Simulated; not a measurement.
# The (110) face of MoSi2 (12-atom slab): surface electronic structure

How far below the vacuum do the levels of the (110) face of MoSi2 (12-atom slab) lie, and where along the normal do they sit?

Main program and level: unnamed code; DFT, PBE, plane-wave PAW, default files, scalar-relativistic.

The database entry behind the starting cell is an old determination (1927), so it need not match the best structure at ambient conditions.

## Step 1: Starting point

It takes space group I4/mmm (No. 139, tetragonal). The conventional cell has a = 3.200 Å, b = 3.200 Å, c = 7.861 Å, α = 90.00°, β = 90.00°, γ = 90.00°. Nearest to Mo lie 10 Si at 2.62 Å. Nearest to Si lie 5 Si at 2.61 to 2.63 Å and 5 Mo at 2.62 Å. Farther neighbours are not listed.

## Step 2: The crystal that the slab is cut from

The crystal itself, as given and without relaxation, is the reference for what the surface changes.

File input.yaml:

```yaml
crystal:
  lattice:
    - [-1.6, 1.6, 3.9305]
    - [1.6, -1.6, 3.9305]
    - [1.6, 1.6, -3.9305]
  atoms:
    - { symbol: Mo, position: [0.0, 0.0, 0.0] }
    - { symbol: Si, position: [0.667, 0.667, 0.0] }
    - { symbol: Si, position: [0.333, 0.333, 0.0] }
kpoints:
  mp_grid: { grid: [18, 18, 18] }
scf:
  occupations: { method: fermi_dirac, width: 0.05 }
  n_extra_bands: 12
hamiltonian:
  xc: pbe
  pseudopotentials: { kind: paw }
output:
  forces: true
  stress: true
  dos:
    projected: true
    de: 0.05
    e_range: [-30, 12]
    nscf_kmesh: { grid: [24, 24, 24] }
```

Run with:

```console
> dft run input.yaml --threads 4 --pin off --max-ram 14336MiB --backend cpu --events-out ev --progress --plain --runs-dir out
```

Numbers of over 12 decimals in the logs are rounded to 6 here.

The log of the run:

```text
basis.fft_grid_basis auto: the FFT boxes are laid along the combinations [[1, 0, 1], [0, 1, 1], [0, 0, 1]] of the cell's own vectors, 3.200, 3.200 and 4.535 Å long. The dense box has 24×24×32 points. Along the cell's own vectors, as sized, it would have 32×32×32, 1.78 times as many. Of the 16 symmetry operations that the crystal satisfies within crystal.symmetry.tolerance (time reversal apart; of a slab, those that k [...]
scf.n_extra_bands = 12 over 11 filled bands (N_el = 22.0): the run solves 23 bands
Engine: dft, x86_64-unknown-linux-gnu
Pseudopotentials: kind: paw
Pseudopotential: Mo, paw, valence charge 14, recommended cutoff 420 eV (normal), Mo.paw
Pseudopotential: Si, paw, valence charge 4, recommended cutoff 420 eV (normal), Si.paw
Functional definition: PBE
  parameter kappa = 0.804
  parameter beta = 0.066725
  exchange = pbe_x(kappa = kappa, mu = beta*pi^2/3)
  correlation = pbe_c(beta = beta)
Crystal: 3 atoms, lattice volume = 40.248 Å³
Basis set: ecut = 420 eV, 769 PW (Γ), FFT grids on a1+a3, a2+a3, a3, exchange–correlation on 48×48×64 points (8 copies of the dense FFT grid, shifted against one another)
Bands: 23, of which v1, the nominal top of the filled ones, is band 11 counted from 1 (10 counted from 0)
Symmetry: 16 space group operations
Space group: I4/mmm (ITA 139), of the structure as read, at distance tolerance 3.4e-5 Å
k-points: 480 of 5832
Non-local potential: Mo, projectors of the file, l = 0: 3, l = 1: 2, l = 2: 2, l = 3: 1
Non-local potential: Si, projectors of the file, l = 0: 2, l = 1: 2, l = 2: 2
PAW form: soft (Blöchl's): semilocal exchange-correlation on the pseudo side does not see the compensation charge
PAW one-centre angular grid: Mo, 590 points (default); XC on 64 Gauss nodes
PAW one-centre angular grid: Si, 110 points (default); XC on 64 Gauss nodes
Initial density: superposition of atomic densities (neutral atoms: chi_scale 0, normalization atom), corrected by the library's trained network
Initial wavefunctions: pseudopotential atomic-orbital guess
Functional: x = pbe(κ = 0.804, μ = 0.219515), c = pbe(β = 0.066725)
SCF iter   1: F=—  HF=-6229.119959 eV  |F-HF|=—  |Δ(HF+E_count)|=         —  Δρ=4.76e-3  dr2=8.42e-3  ethr=1.77e-3  ⟨swp⟩=5.1  Hψ=56751  notcnv=0  defer=168
preconditioner: auto → Kerker (q_TF=auto, 2.467 Å⁻¹)  [metal: Δε(μ)=0.066 eV  Ē_g=12.590 eV  σ=0.050 eV  W_gap=0.31  n_scr=10 (ndim 8)  ℏωp=21.9 eV  f_vac=0.000  D(μ)=0.22/eV (n_scr^D=0)]
SCF iter   2: F=—  HF=-6229.118719 eV  |F-HF|=—  |Δ(HF+E_count)|=   1.24e-3  Δρ=2.67e-3  dr2=3.43e-3  ethr=3.83e-5  ⟨swp⟩=1.0  Hψ=14880  notcnv=0  defer=1523
SCF iter   3: F=—  HF=-6229.118038 eV  |F-HF|=—  |Δ(HF+E_count)|=   6.82e-4  Δρ=2.94e-4  dr2=2.90e-5  ethr=1.56e-5  ⟨swp⟩=2.3  Hψ=13597  notcnv=0  defer=1523
SCF iter   4: F=—  HF=-6229.118021 eV  |F-HF|=—  |Δ(HF+E_count)|=   1.62e-5  Δρ=6.97e-5  dr2=2.86e-6  ethr=1.32e-7  ⟨swp⟩=2.5  Hψ=14273  notcnv=0  defer=1523
iter 5 did not close the SCF: its close was put off for the readings that it lacked (scf_convergence_deferred on its scf_iter line)
SCF iter   5: F=-6229.118021 eV  HF=-6229.118021 eV  |F-HF|=5.78e-9  |Δ(HF+E_count)|=   5.83e-7  Δρ=1.39e-5  dr2=5.26e-8  ethr=1.30e-8  ⟨swp⟩=2.1  Hψ=11125  notcnv=0  defer=1523
SCF iter   6: F=-6229.118021 eV  HF=-6229.118021 eV  |F-HF|=1.02e-10  |Δ(HF+E_count)|=   3.83e-9  Δρ=1.78e-6  dr2=7.95e-10  ethr=2.39e-10  ⟨swp⟩=6.6  Hψ=47827  notcnv=0
SCF 1 converged in 6 iterations: F = -6229.118021 eV  dr2 = 7.95e-10
  greatest PAW one-centre occupation: 0.998 electrons in one spin orbital (limit 2), on the Mo atom at site 0 (counted from 0), in its partial waves of l = 0
NSCF: frozen V_eff on 1063 k-points
SCF converged after 6 iterations
Free energy (F): -6229.118021 eV
Harris-Foulkes:  -6229.118021 eV  (|F-HF|=1.02e-10)
Internal energy: -6229.116042 eV  (E = F + TS)
E sigma→0 (E₀):  -6229.117031 eV
Entropy (-TS):   -0.001979 eV (-0.660 meV/atom)
Fermi energy:    15.981801 eV
--- Per-component energies (eV) ---
  E_band       = -46.625529
  E_kinetic    = 531.231445
  E_local      = -1147.703203  (includes V_loc(G=0)·N_el)
  E_nonlocal   = 192.662403
  E_hartree    = 427.480464
  E_xc         = -298.470888
  E_vxc        = -328.821097  (∫ρ·V_xc dr)
  E_paw        = -4226.794185  (= ΣΔE_a)
  E_vpaw       = -148.956265  (= ΣTr[D̂ρ^β])
  E_aug_tail   = 0.000041  (compensation charges beyond the density's cutoff)
  E_ewald      = -1707.522119
  E_smearing   = -0.001979  (= −TS)
  E_closure    = -0.000000  (closes the sum)
  Σ components = -6229.118021   (vs F -6229.118021, Δ=0.00e0)
--- Forces (eV/Å), atoms counted from 1 ---
  atom   1  Mo     0.00000000     0.00000000     0.00000000
  atom   2  Si    -0.00000000     0.00000000    -0.28389733
  atom   3  Si     0.00000000    -0.00000000     0.28389733
  max |Σ_I F_I| component: 5.55e-17 eV/Å
--- Stress (GPa, compression-positive) ---
        2.643455      -0.000000       0.000000
       -0.000000       2.643455       0.000000
        0.000000       0.000000       1.418988
  P = ⅓ Tr σ = 2.2353 GPa (22.353 kbar)
--- Band table (eV; the first three rows and the last of 480) ---
  k-point 0: bands = [... 7 lower, 12.9673, 13.3267, 13.3267, 16.3955, 19.0615, 19.0962, 19.6215, 19.6215, ... 8 higher]
  k-point 1: bands = [... 7 lower, 12.9948, 13.0754, 13.7287, 16.0363, 18.7461, 19.2883, 19.4445, 19.6643, ... 8 higher]
  k-point 2: bands = [... 7 lower, 12.4698, 13.0804, 14.2762, 15.1698, 18.3066, 19.3478, 19.5698, 19.7632, ... 8 higher]
  k-point 479: bands = [... 7 lower, 13.6996, 15.3969, 15.3969, 15.4587, 15.4587, 16.5299, 20.6026, 21.1417, ... 8 higher]
```

It took 28 s on 4 threads of Intel Xeon at 2.50GHz (Skylake/Cascade Lake), shared host; peak memory 0.73 GiB; 1.7 min of CPU time.

Numbers from this step:

```yaml
free_energy: -6229.1180 eV
energy_at_zero_smearing: -6229.1170 eV
smearing_term_ts: 0.001979 eV
fermi_energy: 15.98 eV
symmetry_operations: 16
pressure: 2.235 GPa
zero_of_energy: Fermi level
share_of_occupied_states_in_no_projected_shell: 0.0149 of the occupied states in the window
dos_at_the_fermi_level: 0.2597 states/eV/cell
```

This run's widths, added to any smearing of the DOS itself: Gaussian 0.15 eV, Lorentzian 0.2 eV. Table of intensity by binding energy, zero at the Fermi level; values in % of the maximum within 13 eV:

```tsv
binding energy (eV)	21.2 eV	60 eV	1486.7 eV	9251.7 eV
-1.0	0.903	0.869	0.908	0.955
-0.5	1.59	1.48	1.57	1.57
0.0	6.52	5.76	6.26	5.68
0.5	29.7	23.6	27.8	24.3
1.0	33.2	28.5	31.9	29.7
1.5	39.4	39.4	39.4	38.8
2.0	80.3	83.5	80.7	79.3
2.5	94.5	93.0	94.5	95.5
3.0	52.5	53.4	54.6	64.3
3.5	35.1	38.2	38.2	52.0
4.0	24.1	29.3	28.1	43.4
4.5	13.4	18.9	16.8	28.1
5.0	14.2	22.6	17.9	28.3
5.5	13.5	23.4	16.6	24.0
6.0	14.7	25.7	18.0	26.4
6.5	7.91	13.2	10.8	20.3
7.0	7.42	12.0	11.2	23.5
7.5	8.11	14.0	13.6	31.5
8.0	8.86	16.6	16.4	41.4
8.5	9.38	19.9	19.9	55.7
9.0	10.4	20.5	21.4	59.7
9.5	6.21	15.2	15.2	46.6
10.0	4.15	12.1	11.9	38.8
10.5	2.97	10.5	10.2	36.0
11.0	1.97	9.48	9.38	36.0
11.5	-	8.41	8.59	36.2
12.0	-	6.05	6.53	30.7
12.5	-	4.16	4.84	25.0
13.0	-	2.49	3.16	17.6
13.5	-	0.709	0.877	4.51
14.0	-	0.289	0.310	1.20
14.5	-	0.206	0.214	0.725
```

The spectra weight each projected shell by its atomic cross section (Dirac–Hartree–Slater) and angular factor, for unpolarised light with the analyser at 54.7° from the beam. Broadening, on top of any smearing of the DOS itself: a Gaussian of 0.15 eV and a Lorentzian of 0.2 eV plus 0 times the binding energy (full widths), Fermi edge at 77 K. Curves are cut 10 eV under the photon energy, above any shell that the free atom's threshold puts out of reach, or at the lower edge of the window: 11.2 eV at 21.2 eV, 14.9 eV at 60 eV, 14.9 eV at 1486.7 eV and 14.9 eV at 9251.7 eV. Dipole terms alone, which is rough above 3 keV; no background, satellites or final-state effects.

How the area divides among the shells (%):

```tsv
shell	21.2 eV	60 eV	1486.7 eV	9251.7 eV
Mo 5s	0.0	0.4	1.5	11.2
Mo 4d	96.5	56.1	72.5	36.2
Si 3s	0.9	14.2	18.7	48.2
Si 3p	2.5	29.1	6.9	3.3
```

Cross sections used, in Mb an electron:

```tsv
shell	21.2 eV	60 eV	1486.7 eV	9251.7 eV
Mo 5s	0.022	0.023	2.2e-4	5.6e-6
Mo 4d	5.0	0.24	8.4e-4	1.5e-6
Si 3s	0.13	0.15	5.3e-4	4.8e-6
Si 3p	0.15	0.13	8.8e-5	1.4e-7
```

The DOS rests on a finite mesh, so a small value at the Fermi level is uncertain. At the Fermi level the DOS is 0.26 states/eV a cell, and on the broadened curves Mo 4d holds 67 % of the total there.

## Step 3: Relaxing the atoms

System of this step: Si2Mo. The cell holds 12 atoms: 4 Mo and 8 Si. Cell: a = 4.535 Å, b = 4.525 Å, c = 22.788 Å, α = 90.0°, β = 90.0°, γ = 119.9°. It derives from Si2Mo. How the cell was made: stoichiometric; both faces alike. Regions: L1, 3 atoms (2 Si and 1 Mo); L2, 3 atoms (1 Mo and 2 Si); L3, 3 atoms (1 Mo and 2 Si); rest, 3 atoms (1 Mo and 2 Si). Vacuum lies along c.

The cut or typed positions aren't at rest, and spectra shift with geometry, so the relaxation comes first. 6 atoms are held to stand for the bulk.

File input.yaml:

```yaml
crystal:
  lattice:
    - [4.5352872291, 0.0, 0.0]
    - [-2.2578503814, 3.9220035256, 0.0]
    - [0.0, 0.0, 22.7882250994]
  atoms:
    - { symbol: Mo, position: [1.0, 1.0, 0.648941505] }
    - { symbol: Si, position: [0.334, 0.667, 0.648941505] }
    - { symbol: Si, position: [0.666, 0.333, 0.648941505] }
    - { symbol: Mo, position: [1.0, 0.5, 0.549647168] }
    - { symbol: Si, position: [0.334, 0.167, 0.549647168] }
    - { symbol: Si, position: [0.666, 0.833, 0.549647168] }
    - { symbol: Mo, position: [1.0, 1.0, 0.450352832] }
    - { symbol: Si, position: [0.334, 0.667, 0.450352832] }
    - { symbol: Si, position: [0.666, 0.333, 0.450352832] }
    - { symbol: Mo, position: [1.0, 0.5, 0.351058495] }
    - { symbol: Si, position: [0.334, 0.167, 0.351058495] }
    - { symbol: Si, position: [0.666, 0.833, 0.351058495] }
kpoints:
  mp_grid: { grid: [8, 8, 1] }
scf:
  occupations: { method: fermi_dirac, width: 0.05 }
  n_extra_bands: 11
hamiltonian:
  xc: pbe
  pseudopotentials: { kind: paw }
output:
  forces: true
  write_potential: true
  volumetric_format: []
relax:
  f_tol: 0.03
  max_steps: 45
  constraints: [{ sites: [3, 4, 5, 6, 7, 8] }]
```

The log of the run:

```text
[...]
Crystal: 12 atoms, lattice volume = 405.344 Å³
Basis set: ecut = 420 eV, 7927 PW (Γ), exchange–correlation on 64×64×320 points (8 copies of the dense FFT grid, shifted against one another)
Bands: 55, of which v1, the nominal top of the filled ones, is band 44 counted from 1 (43 counted from 0)
Symmetry: 8 space group operations
[...]
k-points: 21 of 64
[...]
SCF iter   1: F=—  HF=-24911.668431 eV  |F-HF|=—  |Δ(HF+E_count)|=         —  Δρ=5.66e-3  dr2=1.01e0  ethr=1.77e-3  ⟨swp⟩=11.2  Hψ=6726  notcnv=0  defer=10
[...]
SCF iter   7: F=-24911.568305 eV  HF=-24911.568304 eV  |F-HF|=1.20e-6  |Δ(HF+E_count)|=   2.38e-6  Δρ=1.81e-5  dr2=1.86e-6  ethr=2.56e-8  ⟨swp⟩=14.3  Hψ=12059  notcnv=0
SCF 1 converged in 7 iterations: F = -24911.568305 eV  dr2 = 1.86e-6
  Residual-converged pass: ⟨swp⟩=1.1  Hψ=1241  notcnv=0  max |occ|·‖R‖ = 7.1e-9 eV (tolerance 1.0e-8 eV)  dr2=1.86e-6  dr2_onsite=2.58e-8  max |Δocc| = 2.0e-10
[...]
relax step   1: F+E_penalty+E_count = -24911.56830480 eV  Δ(F+E_penalty+E_count) = +0.000e0 eV  max|allowed force component| = 1.277e0 eV/Å  Δτ_max = 0.0000 Å  (7 SCF iters, dr2 threshold 2.25e-5 eV, accepted)
[...]
iter 1 solved again at ethr=5.65e-4 eV; its pass at ethr=3.10e-3 eV (dr2=4.97e-1 eV) is discarded
[...]
SCF iter   6: F=-24911.608395 eV  HF=-24911.608384 eV  |F-HF|=1.06e-5  |Δ(HF+E_count)|=   4.89e-5  Δρ=5.01e-5  dr2=2.18e-5  ethr=1.14e-7  ⟨swp⟩=13.2  Hψ=12443  notcnv=0
SCF 2 converged in 6 iterations: F = -24911.608395 eV  dr2 = 2.18e-5
[...]
relax step   2: F+E_penalty+E_count = -24911.60839500 eV  Δ(F+E_penalty+E_count) = -4.009e-2 eV  max|allowed force component| = 1.216e0 eV/Å  Δτ_max = 0.1683 Å  (6 SCF iters, dr2 threshold 1.00e-4 eV, accepted)
SCF iter   1: F=—  HF=-24911.714022 eV  |F-HF|=—  |Δ(HF+E_count)|=         —  Δρ=3.29e-3  dr2=5.50e-2  ethr=8.20e-4  ⟨swp⟩=4.8  Hψ=2628  notcnv=0  defer=38
[...]
SCF iter   5: F=-24911.704066 eV  HF=-24911.704075 eV  |F-HF|=9.69e-6  |Δ(HF+E_count)|=   9.28e-6  Δρ=5.04e-5  dr2=2.56e-5  ethr=1.05e-7  ⟨swp⟩=13.0  Hψ=12392  notcnv=0
SCF 3 converged in 5 iterations: F = -24911.704066 eV  dr2 = 2.56e-5
relax step   3: F+E_penalty+E_count = -24911.70406559 eV  Δ(F+E_penalty+E_count) = -9.567e-2 eV  max|allowed force component| = 1.994e-1 eV/Å  Δτ_max = 0.0658 Å  (5 SCF iters, dr2 threshold 9.25e-5 eV, accepted)
[...]
relax step   4: F+E_penalty+E_count = -24911.70922495 eV  Δ(F+E_penalty+E_count) = -5.159e-3 eV  max|allowed force component| = 3.062e-2 eV/Å  Δτ_max = 0.0143 Å  (5 SCF iters, dr2 threshold 2.48e-6 eV, accepted)
SCF iter   1: F=—  HF=-24911.709264 eV  |F-HF|=—  |Δ(HF+E_count)|=         —  Δρ=1.74e-4  dr2=2.03e-4  ethr=3.38e-6  ⟨swp⟩=2.0  Hψ=2092  notcnv=0  defer=33
[...]
SCF iter   5: F=-24911.709484 eV  HF=-24911.709484 eV  |F-HF|=5.11e-8  |Δ(HF+E_count)|=   3.14e-8  Δρ=3.26e-6  dr2=7.38e-8  ethr=1.14e-10  ⟨swp⟩=10.9  Hψ=10261  notcnv=0
SCF 5 converged in 5 iterations: F = -24911.709484 eV  dr2 = 7.38e-8
relax step   5: F+E_penalty+E_count = -24911.70948398 eV  Δ(F+E_penalty+E_count) = -2.590e-4 eV  max|allowed force component| = 2.589e-3 eV/Å  Δτ_max = 0.0037 Å  (5 SCF iters, accepted)
NSCF: frozen V_eff on 21 k-points
the band table was solved once a step of the walk had ended and its energy, with any forces and stress, was formed, with the checks that follow a solve (7245 applications of the Hamiltonian). They found nothing against the state; the energy, forces and stress were not computed again (output.eigenvalues in the input reference)
WARN: The input density's exchange-correlation potential varies sharply where the density is thin. Do not read a vacuum level from v_tot or v_xc, or from such a field of the output density. On a cell that repeats whose density bears no net charge and no dipole along the vacuum's axis use v_es (v_loc + v_h of the components); under efield.dipole_correction with no amplitude use v_es + v_field, which holds any external [...]
SCF converged after 5 iterations
Free energy (F): -24911.709484 eV
[...]
Internal energy: -24911.669831 eV  (E = F + TS)
E sigma→0 (E₀):  -24911.689657 eV
Entropy (-TS):   -0.039653 eV (-3.304 meV/atom)
Fermi energy:    3.765585 eV
[...]
--- Forces (eV/Å), atoms counted from 1 ---
  atom   1  Mo    -0.00000000     0.00000000    -0.00077259
  atom   2  Si     0.00258862     0.00149024    -0.00070366
  atom   3  Si    -0.00258862    -0.00149024    -0.00070366
  atom   4  Mo    -0.00000000    -0.00000000    -0.35698764
  atom   5  Si    -0.24756648    -0.14252106     0.33073125
  atom   6  Si     0.24756648     0.14252106     0.33073125
  atom   7  Mo    -0.00000000     0.00000000     0.35698764
  atom   8  Si    -0.24756648    -0.14252106    -0.33073125
  atom   9  Si     0.24756648     0.14252106    -0.33073125
  atom  10  Mo    -0.00000000    -0.00000000     0.00077259
  atom  11  Si     0.00258862     0.00149024     0.00070366
  atom  12  Si    -0.00258862    -0.00149024     0.00070366
  max |Σ_I F_I| component: 8.03e-17 eV/Å
--- Band table (eV; the first three rows and the last of 21) ---
  k-point 0: bands = [... 40 lower, 2.9298, 4.0152, 4.1644, 4.2057, 4.2678, 4.3060, 4.4838, 4.5290, ... 7 higher]
  k-point 1: bands = [... 40 lower, 2.9874, 3.6359, 3.8514, 4.0250, 4.0492, 4.0988, 4.2096, 4.3600, ... 7 higher]
  k-point 2: bands = [... 40 lower, 2.7215, 2.8892, 3.4947, 3.5703, 3.7155, 3.9467, 4.3832, 4.6713, ... 7 higher]
  k-point 20: bands = [... 40 lower, 3.2187, 3.2424, 3.2912, 3.5405, 3.6020, 4.0366, 4.5844, 4.9968, ... 7 higher]
--- Relaxed structure (5 steps of the walk, 5 accepted, 0 SCFs on fresh bases) ---
  F+E_penalty+E_count = -24911.70948398 eV   max|allowed force component| = 2.589e-3 eV/Å
  atoms:
    - { symbol: Mo, position: [1.0, 1.000000, 0.645010] }
    - { symbol: Si, position: [0.325507, 0.662754, 0.649564] }
    - { symbol: Si, position: [0.674493, 0.337246, 0.649564] }
    - { symbol: Mo, position: [1.0, 0.500000, 0.549647168] }
    - { symbol: Si, position: [0.334, 0.167000, 0.549647168] }
    - { symbol: Si, position: [0.666, 0.833000, 0.549647168] }
    - { symbol: Mo, position: [1.0, 1.000000, 0.450353] }
    - { symbol: Si, position: [0.334, 0.667000, 0.450353] }
    - { symbol: Si, position: [0.666, 0.333000, 0.450353] }
    - { symbol: Mo, position: [1.0, 0.500000, 0.354990] }
    - { symbol: Si, position: [0.325507, 0.162754, 0.350436] }
    - { symbol: Si, position: [0.674493, 0.837246, 0.350436] }
```

Elapsed: 70 s, on 4 threads; peak memory 1.1 GiB; 4.3 min of CPU time.

Relaxation path:

```tsv
step	energy less that of the first step (eV)	largest force component (eV/Å)
1	0.0000	1.2772
2	-0.0401	1.2164
3	-0.1358	0.1994
4	-0.1409	0.0306
5	-0.1412	0.0026
```

The run keeps the 8 symmetry operations that it works with, so distortions that break them were not tested.

The atoms that moved most (Å):

```tsv
atom	dx	dy	dz	length
Mo10	0.000	0.000	0.090	0.090
Mo1	0.000	0.000	-0.090	0.090
Si2	-0.029	-0.017	0.014	0.036
Si3	0.029	0.017	0.014	0.036
Si11	-0.029	-0.017	-0.014	0.036
Si12	0.029	0.017	-0.014	0.036
```

This step gave:

```yaml
free_energy: -24911.7095 eV
energy_at_zero_smearing: -24911.6897 eV
smearing_term_ts: 0.03965 eV
fermi_energy: 3.766 eV
symmetry_operations: 8
work_function_upper_face: 4.203 eV
work_function_lower_face: 4.203 eV
```

The relaxation ends 12 meV an atom lower, with a largest force component of 0.0026 eV/Å on the free atoms.

(Continued in part 2 of 3.)

[Logs are printed without paths, hosts, clocks, repeated set-up lines and the standing remarks that a program may print on its own settings, such as how far it seeks lower states.]

[Hosts, paths, dates, database ids (printed as entryN), source tags and the programs' standing remarks are cut or masked in the printed files.]

[Maps of the electrostatic potential energy from the program leave out the sawtooth potential of an applied field or a dipole correction, so their vacuum need not be flat; work functions include it.]
